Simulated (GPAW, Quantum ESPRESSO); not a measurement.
# Near-edge structure at the Ag L₃ edge of LiAg (Pm-3m)

Aim: the near-edge shape at the Ag L₃ edge of LiAg (Pm-3m), and what the core hole does to it.

Main program and level: GPAW 26.7.0; X-ray absorption from dipole matrix elements to empty bands, plane-wave PAW LDA.

Report form: the programs' logs are mostly left out.

### 1. The starting structure

It takes space group Pm-3m (No. 221, cubic). The conventional cell has a = 3.168 Å, b = 3.168 Å, c = 3.168 Å, α = 90.00°, β = 90.00°, γ = 90.00°. Nearest to Ag lie 8 Li at 2.74 Å. Li has 8 Ag at 2.74 Å nearest. Farther neighbours are not listed.

Coordinates:

```xyz
2
Lattice="3.1680 0.0000 0.0000 0.0000 3.1680 0.0000 0.0000 0.0000 3.1680" Properties=species:S:1:pos:R:3 pbc="T T T"
Ag    1.5840    1.5840    1.5840
Li    0.0000    0.0000    0.0000
```

### 2. The field without a hole

The ground state comes first: it tells whether the system has a gap, which decides how the excited electron is treated.

The input, scf.py:

```python
import numpy as np
from ase import Atoms
from ase.parallel import parprint, paropen
from gpaw import GPAW, PW, FermiDirac, Mixer, MixerDif, setup_paths
from gpaw.test import gen
setup_paths.insert(0, '.')
gen('Ag', name='nch2p', xcname='LDA', corehole=(2, 1, 0), write_xml=True)
from gpaw.mpi import world
world.barrier()

atoms = Atoms('AgLi',
    cell=[[3.168, 0, 0],
     [0, 3.168, 0],
     [0, 0, 3.168]],
    scaled_positions=[[0.5, 0.5, 0.5],
     [0, 0, 0]],
    pbc=True)
atoms.calc = calc = GPAW(legacy_gpaw=True, mode=PW(500, force_complex_dtype=True), xc='LDA', setups={0: 'nch2p'},
    kpts={'size': (8, 8, 8), 'gamma': True}, occupations=FermiDirac(0.05),
    charge=0, mixer=Mixer(0.1, 5, 50), maxiter=150,
    convergence={'density': 0.0001, 'eigenstates': 1e-6}, txt='scf.txt')
energy = atoms.get_potential_energy() + calc.get_reference_energy()
ef = calc.get_fermi_level()
out = dict(energy=energy, fermi=ef, forces=atoms.get_forces().tolist())
parprint(f'all-electron energy {energy:.4f} eV, Fermi level {ef:.4f} eV')
ev = np.array([[calc.get_eigenvalues(k, s) for k in range(len(calc.get_ibz_k_points()))] for s in range(calc.get_number_of_spins())])
out['homo'], out['lumo'], out['counts'] = ev[ev < ef].max(), ev[ev > ef].min(), sorted(set((ev < ef).sum((0, 2)).tolist()))
out['filled'] = (ev[:, 0] < ef).sum(1).tolist()
import json
with paropen('out.json', 'w') as f:
    json.dump(out, f)
```

Launch:

```
$ OMP_NUM_THREADS=1 mpirun -n 4 gpaw python scf.py
```

The mesh shows no gap, so the system is treated as a metal and the core electron is put at the Fermi level (neutral cell).

### 3. Spectrum without a core hole, Ag atom 1

This cheap baseline ignores the attraction of the hole: it shows the absorber's empty states as they are in the ground state. The data set with a hole of occupation 0 only carries the core orbital.

The absorber has 8 Li at 2.74 Å and 6 Ag at 3.17 Å (cube and octahedron, as in bcc, site symmetry m-3m).

The input, xas.py:

```python
import numpy as np
from ase import Atoms
from ase.parallel import parprint, paropen
from gpaw import GPAW, PW, FermiDirac, Mixer, MixerDif, setup_paths
from gpaw.test import gen
setup_paths.insert(0, '.')
gen('Ag', name='nch2p', xcname='LDA', corehole=(2, 1, 0), write_xml=True)
from gpaw.mpi import world
world.barrier()

atoms = Atoms('AgLi',
    cell=[[3.168, 0, 0],
     [0, 3.168, 0],
     [0, 0, 3.168]],
    scaled_positions=[[0.5, 0.5, 0.5],
     [0, 0, 0]],
    pbc=True)
atoms.calc = calc = GPAW(legacy_gpaw=True, mode=PW(500, force_complex_dtype=True), xc='LDA', setups={0: 'nch2p'},
    kpts={'size': (11, 11, 11), 'gamma': True}, occupations=FermiDirac(0.1),
    charge=0, mixer=Mixer(0.1, 5, 50), maxiter=150,
    convergence={'density': 0.0001, 'eigenstates': 1e-6}, txt='scf.txt')
energy = atoms.get_potential_energy() + calc.get_reference_energy()
ef = calc.get_fermi_level()
out = dict(energy=energy, fermi=ef, forces=atoms.get_forces().tolist())
parprint(f'all-electron energy {energy:.4f} eV, Fermi level {ef:.4f} eV')
ev = np.array([[calc.get_eigenvalues(k, s) for k in range(len(calc.get_ibz_k_points()))] for s in range(calc.get_number_of_spins())])
out['homo'], out['lumo'], out['counts'] = ev[ev < ef].max(), ev[ev > ef].min(), sorted(set((ev < ef).sum((0, 2)).tolist()))
out['filled'] = (ev[:, 0] < ef).sum(1).tolist()

from ase.units import Ha
from gpaw.xas import dipole_matrix_elements
nb = int(calc.get_number_of_electrons() / 2) + 22
top = nb
nscf = calc.fixed_density(kpts={'size': (10, 10, 10), 'gamma': True},
    convergence={'eigenstates': 1.0}, txt='nscf.txt')
nscf.diagonalize_full_hamiltonian(nbands=nb)
cell = atoms.cell.array
ops = [cell.T @ U.T @ np.linalg.inv(cell.T) for U in nscf.wfs.kd.symmetry.op_scc]
E = np.arange(-25, 34, 0.1)
fwhm = np.interp(E, [4, 25], [2.4, 3.5])
Y, X, zero, highest = 0, 0, 1e9, 1e9
for spin in range(nscf.get_number_of_spins()):
    wfs = nscf.wfs
    mine = wfs.bd.get_slice()  # this rank's bands
    A = dipole_matrix_elements(wfs.setups[0])
    eps = np.zeros((wfs.kd.nibzkpts, nb))
    d = np.zeros((3, A.shape[1], wfs.kd.nibzkpts, nb), complex)
    for kpt in wfs.kpt_u:
        if kpt.s == spin and 0 in kpt.P_ani:
            eps[kpt.k, mine] = kpt.eps_n * Ha
            d[:, :, kpt.k, mine] = (kpt.weight * wfs.nspins / 2) ** 0.5 * np.inner(A, kpt.P_ani[0])
    world.sum(eps)
    world.sum(d)
    T = np.einsum('amkn,bmkn->abkn', d, d.conj()).real
    T = sum(np.einsum('ai,ijkn,bj->abkn', R, T, R) for R in ops) / len(ops)
    empty = eps > ef
    zero, highest = min(zero, eps[empty].min()), min(highest, eps[:, top - 1].min())
    lines = [(eps, T, empty)] if spin == 0 else lines + [(eps, T, empty)]
for eps, T, empty in lines:
    f = np.einsum('aakn->akn', T).reshape(3, -1)
    x = eps.ravel() - zero
    w = np.interp(x, E, fwhm) / 2.35482
    g = np.exp(-0.5 * ((E[:, None] - x) / w) ** 2) / (w * (2 * np.pi) ** 0.5)
    Y = Y + (f * empty.ravel()) @ g.T
    X = X + (f * ~empty.ravel()) @ g.T
out.update(E=E.round(2).tolist(), xas=Y.tolist(), xes=X.tolist(), zero=zero, valid=highest - zero, nk=len(eps), nb=nb)
for i in range(0, len(E), 10):
    parprint(f'{E[i]:7.2f}', *(f'{v:10.3e}' for v in Y[:, i]))
import json
with paropen('out.json', 'w') as f:
    json.dump(out, f)
```

Launch:

```
$ OMP_NUM_THREADS=1 mpirun -n 4 gpaw python xas.py
```

The Ag L₃ spectrum, Ag atom 1, no core hole (energy from the lowest empty level; intensity scaled to a mean of 1 over the first 20 eV):

```csv
E (eV),intensity
-2.0,0.03
-1.0,0.16
0.0,0.47
1.0,0.71
2.0,0.75
3.0,0.72
4.0,0.78
5.0,0.99
6.0,1.35
7.0,1.64
8.0,1.55
9.0,1.27
10.0,1.11
11.0,1.03
12.0,0.96
13.0,0.95
14.0,0.98
15.0,0.95
16.0,0.83
17.0,0.75
18.0,0.81
19.0,1.00
20.0,1.19
21.0,1.29
22.0,1.30
23.0,1.27
24.0,1.25
25.0,1.24
26.0,1.23
27.0,1.18
28.0,1.15
29.0,1.17
30.0,1.22
31.0,1.28
32.0,1.29
```

Main maxima below 30 eV (height): 7.2 eV (1.66), 14.2 eV (0.99) and 21.6 eV (1.30). At an L edge the dipole rule selects empty d and s states; the absorber's d shell is nominally full, so the onset shows only d character mixed into the empty bands.

The same matrix elements for filled bands give the Ag L₃ emission of Ag atom 1 (ground-state approximation; energy from the lowest empty level, largest value 1):

```csv
E (eV),emission
-24.00,0.00
-23.25,0.00
-22.50,0.00
-21.75,0.00
-21.00,0.00
-20.25,0.00
-19.50,0.00
-18.75,0.00
-18.00,0.00
-17.25,0.00
-16.50,0.00
-15.75,0.00
-15.00,0.00
-14.25,0.00
-13.50,0.00
-12.75,0.00
-12.00,0.00
-11.25,0.00
-10.50,0.00
-9.75,0.00
-9.00,0.00
-8.25,0.00
-7.50,0.03
-6.75,0.15
-6.00,0.45
-5.25,0.83
-4.50,1.00
-3.75,0.78
-3.00,0.40
-2.25,0.15
-1.50,0.05
-0.75,0.02
0.00,0.01
0.75,0.00
1.50,0.00
2.25,0.00
3.00,0.00
```

Emission maxima: -4.6 eV (1.00).

### 4. Supercell without a hole, the energy reference

The photon energy needs a difference of total energies, so the cell and mesh of the coming hole run are first run without a hole.

Changes to scf.py since step 2:

```diff
@@ -10,11 +10,17 @@
 
-atoms = Atoms('AgLi',
-    cell=[[3.168, 0, 0],
-     [0, 3.168, 0],
-     [0, 0, 3.168]],
-    scaled_positions=[[0.5, 0.5, 0.5],
-     [0, 0, 0]],
+atoms = Atoms('Ag4Li4',
+    cell=[[3.168, 3.168, 3.168],
+     [-3.168, 3.168, -3.168],
+     [-3.168, -3.168, 3.168]],
+    scaled_positions=[[0.5, 0, 0],
+     [0.5, 0.5, 0.5],
+     [0, 0, 0.5],
+     [0, 0.5, 0],
+     [0, 0, 0],
+     [0, 0.5, 0.5],
+     [0.5, 0, 0.5],
+     [0.5, 0.5, 0]],
     pbc=True)
 atoms.calc = calc = GPAW(legacy_gpaw=True, mode=PW(500, force_complex_dtype=True), xc='LDA', setups={0: 'nch2p'},
-    kpts={'size': (8, 8, 8), 'gamma': True}, occupations=FermiDirac(0.05),
+    kpts={'size': (6, 6, 6), 'gamma': True}, occupations=FermiDirac(0.1),
     charge=0, mixer=Mixer(0.1, 5, 50), maxiter=150,
```

Launch:

```
$ OMP_NUM_THREADS=1 mpirun -n 4 gpaw python scf.py
```

Reference energy: -578681.927 eV with the cores included.

### 5. Spectrum with XCH, Ag atom 1

The holes are 5.5 Å apart. In GPAW the data set carries the hole's charge, so charge=0 means a charged cell and charge=-1 a neutral one. The excited electron is kept in the cell, where it fills the lowest empty states and screens the hole. After the field has converged, empty bands are computed with the density fixed and the dipole matrix elements are summed.

Changes to xas.py since step 3:

```diff
@@ -6,3 +6,3 @@
 setup_paths.insert(0, '.')
-gen('Ag', name='nch2p', xcname='LDA', corehole=(2, 1, 0), write_xml=True)
+gen('Ag', name='fch2p', xcname='LDA', corehole=(2, 1, 1), write_xml=True)
 from gpaw.mpi import world
@@ -10,12 +10,18 @@
 
-atoms = Atoms('AgLi',
-    cell=[[3.168, 0, 0],
-     [0, 3.168, 0],
-     [0, 0, 3.168]],
-    scaled_positions=[[0.5, 0.5, 0.5],
-     [0, 0, 0]],
+atoms = Atoms('Ag4Li4',
+    cell=[[3.168, 3.168, 3.168],
+     [-3.168, 3.168, -3.168],
+     [-3.168, -3.168, 3.168]],
+    scaled_positions=[[0.5, 0, 0],
+     [0.5, 0.5, 0.5],
+     [0, 0, 0.5],
+     [0, 0.5, 0],
+     [0, 0, 0],
+     [0, 0.5, 0.5],
+     [0.5, 0, 0.5],
+     [0.5, 0.5, 0]],
     pbc=True)
-atoms.calc = calc = GPAW(legacy_gpaw=True, mode=PW(500, force_complex_dtype=True), xc='LDA', setups={0: 'nch2p'},
-    kpts={'size': (11, 11, 11), 'gamma': True}, occupations=FermiDirac(0.1),
-    charge=0, mixer=Mixer(0.1, 5, 50), maxiter=150,
+atoms.calc = calc = GPAW(legacy_gpaw=True, mode=PW(500, force_complex_dtype=True), xc='LDA', setups={0: 'fch2p'},
+    kpts={'size': (6, 6, 6), 'gamma': True}, occupations=FermiDirac(0.1),
+    charge=-1, mixer=Mixer(0.1, 5, 50), maxiter=150,
     convergence={'density': 0.0001, 'eigenstates': 1e-6}, txt='scf.txt')
@@ -31,10 +37,9 @@
 from gpaw.xas import dipole_matrix_elements
-nb = int(calc.get_number_of_electrons() / 2) + 22
-top = nb
-nscf = calc.fixed_density(kpts={'size': (10, 10, 10), 'gamma': True},
-    convergence={'eigenstates': 1.0}, txt='nscf.txt')
-nscf.diagonalize_full_hamiltonian(nbands=nb)
+nb = int(calc.get_number_of_electrons() / 2) + 79
+top, nb = nb, nb + 8 + nb // 12
+nscf = calc.fixed_density(kpts={'size': (7, 7, 7), 'gamma': True}, nbands=nb,
+    convergence={'bands': top, 'eigenstates': 5e-3}, maxiter=60, txt='nscf.txt')
 cell = atoms.cell.array
 ops = [cell.T @ U.T @ np.linalg.inv(cell.T) for U in nscf.wfs.kd.symmetry.op_scc]
-E = np.arange(-25, 34, 0.1)
+E = np.arange(-6, 34, 0.1)
 fwhm = np.interp(E, [4, 25], [2.4, 3.5])
```

Launch:

```
$ OMP_NUM_THREADS=1 mpirun -n 4 gpaw python xas.py
```

The Ag L₃ spectrum, Ag atom 1, excited-electron core hole (neutral cell) (energy from the lowest empty level; intensity scaled to a mean of 1 over the first 20 eV):

```csv
E (eV),intensity
-2.0,0.02
-1.0,0.10
0.0,0.28
1.0,0.45
2.0,0.51
3.0,0.56
4.0,0.73
5.0,1.06
6.0,1.52
7.0,1.64
8.0,1.33
9.0,1.08
10.0,1.02
11.0,0.98
12.0,0.97
13.0,1.02
14.0,1.07
15.0,1.01
16.0,0.90
17.0,0.90
18.0,1.06
19.0,1.29
20.0,1.44
21.0,1.47
22.0,1.46
23.0,1.44
24.0,1.42
25.0,1.41
26.0,1.38
27.0,1.35
28.0,1.36
29.0,1.40
30.0,1.44
31.0,1.43
32.0,1.35
```

Main maxima below 30 eV (height): 6.8 eV (1.66), 14.0 eV (1.07) and 21.0 eV (1.47). 

### 6. What the core hole does

Both curves are counted from their own zero, so only the shift of weight within the empty states shows.

```csv
E (eV),no hole,XCH
-2.0,0.03,0.02
-1.0,0.16,0.10
0.0,0.47,0.28
1.0,0.71,0.45
2.0,0.75,0.51
3.0,0.72,0.56
4.0,0.78,0.73
5.0,0.99,1.06
6.0,1.35,1.52
7.0,1.64,1.64
8.0,1.55,1.33
9.0,1.27,1.08
10.0,1.11,1.02
11.0,1.03,0.98
12.0,0.96,0.97
13.0,0.95,1.02
14.0,0.98,1.07
15.0,0.95,1.01
16.0,0.83,0.90
17.0,0.75,0.90
18.0,0.81,1.06
19.0,1.00,1.29
20.0,1.19,1.44
21.0,1.29,1.47
22.0,1.30,1.46
23.0,1.27,1.44
24.0,1.25,1.42
25.0,1.24,1.41
26.0,1.23,1.38
27.0,1.18,1.35
28.0,1.15,1.36
29.0,1.17,1.40
30.0,1.22,1.44
31.0,1.28,1.43
32.0,1.29,1.35
```

With each curve scaled to its own mean, the area from −2 to 6 eV with the hole is 4.4 against 5.2, and the centre of weight from −1 to 20 eV moves by +0.8 eV (first and strongest maxima below 20 eV: 7.2 eV (1.66) and 14.2 eV (0.99) without the hole, 6.8 eV (1.66) and 14.0 eV (1.07) with it): the near-edge weight falls against the higher-lying part.

### 7. Runs not followed above

These runs aren't followed: redraws of a spectrum that repeat one shown, runs with a planted fault or a state judged unsound, or a program's part that gave no sound spectrum.

| program | step | status | elapsed |
| --- | --- | --- | --- |
| Quantum ESPRESSO | ground state | converged | 6.6 s |
| Quantum ESPRESSO | no core hole | converged | 39 s |
| Quantum ESPRESSO | no core hole, redrawn | converged | 11 s |
| Quantum ESPRESSO | supercell ground state | crashed | 34 s |
| Quantum ESPRESSO | core-hole potential | converged | 0.72 s |
| Quantum ESPRESSO | supercell with XCH | crashed | 72 s |
| Quantum ESPRESSO | supercell with XCH | crashed | 72 s |

### 8. Results

```json
{
 "absorber and edge": "Ag L₃, atom 1 of the ground-state input (counted from 1)",
 "surroundings": "8 Li at 2.74 Å and 6 Ag at 3.17 Å (cube and octahedron, as in bcc, site symmetry m-3m)",
 "highest intensity below 24 eV": "6.8 eV above the zero, height 1.66"
}
```

**Reading.** The Ag L₃ edge of atom 1, with 8 Li at 2.74 Å and 6 Ag at 3.17 Å (cube and octahedron, as in bcc, site symmetry m-3m), has its highest intensity of the first 24 eV at 6.8 eV above the zero, 1.7 times the mean level of the first 20 eV (Gaussian full width 2.4 eV up to 4 eV, rising linearly to 3.5 eV at 25 eV). With each curve scaled to its own mean, the area from −2 to 6 eV with the hole is 4.4 against 5.2, and the centre of weight from −1 to 20 eV moves by +0.8 eV (first and strongest maxima below 20 eV: 7.2 eV (1.66) and 14.2 eV (0.99) without the hole, 6.8 eV (1.66) and 14.0 eV (1.07) with it): the near-edge weight falls against the higher-lying part. The same cell was also set up in Quantum ESPRESSO; that part failed, was judged unsound or used a data set known to give false states; its runs are listed without their results. 1 further run of this session is left out of this account as redundant. Only the L₃ part is meant: spin–orbit coupling of the core level isn't computed and the L₂ copy isn't added. The script folds with a Gaussian, whereas the core hole's own line is a Lorentzian, so the onset is too steep and the first peak too high. The holes are only 5.5 Å apart, so the shape is probably not converged with cell size; no larger cell was run here. Lifetime broadening is put in by hand, and intensities beyond about 20 eV depend on it and on the partial waves. The structure is a published determination, not relaxed.

[Logs are printed without paths, hosts, clocks, repeated set-up lines and the standing remarks that a program may print on its own settings, such as how far it seeks lower states.]

[Hosts, paths, dates, database ids (printed as entryN), source tags and the programs' standing remarks are cut or masked in the printed files.]

[Lists of maxima count a maximum above −3 eV only where it reaches 4 % of the highest in the window and stands out from its surroundings by 2 % of it (1.5 % where it reaches 55 %); shoulders and weaker maxima are passed over, and of the rest the first, up to two pre-edge ones and the few strongest are named.]

[This study's Quantum ESPRESSO runs used version 7.5.]
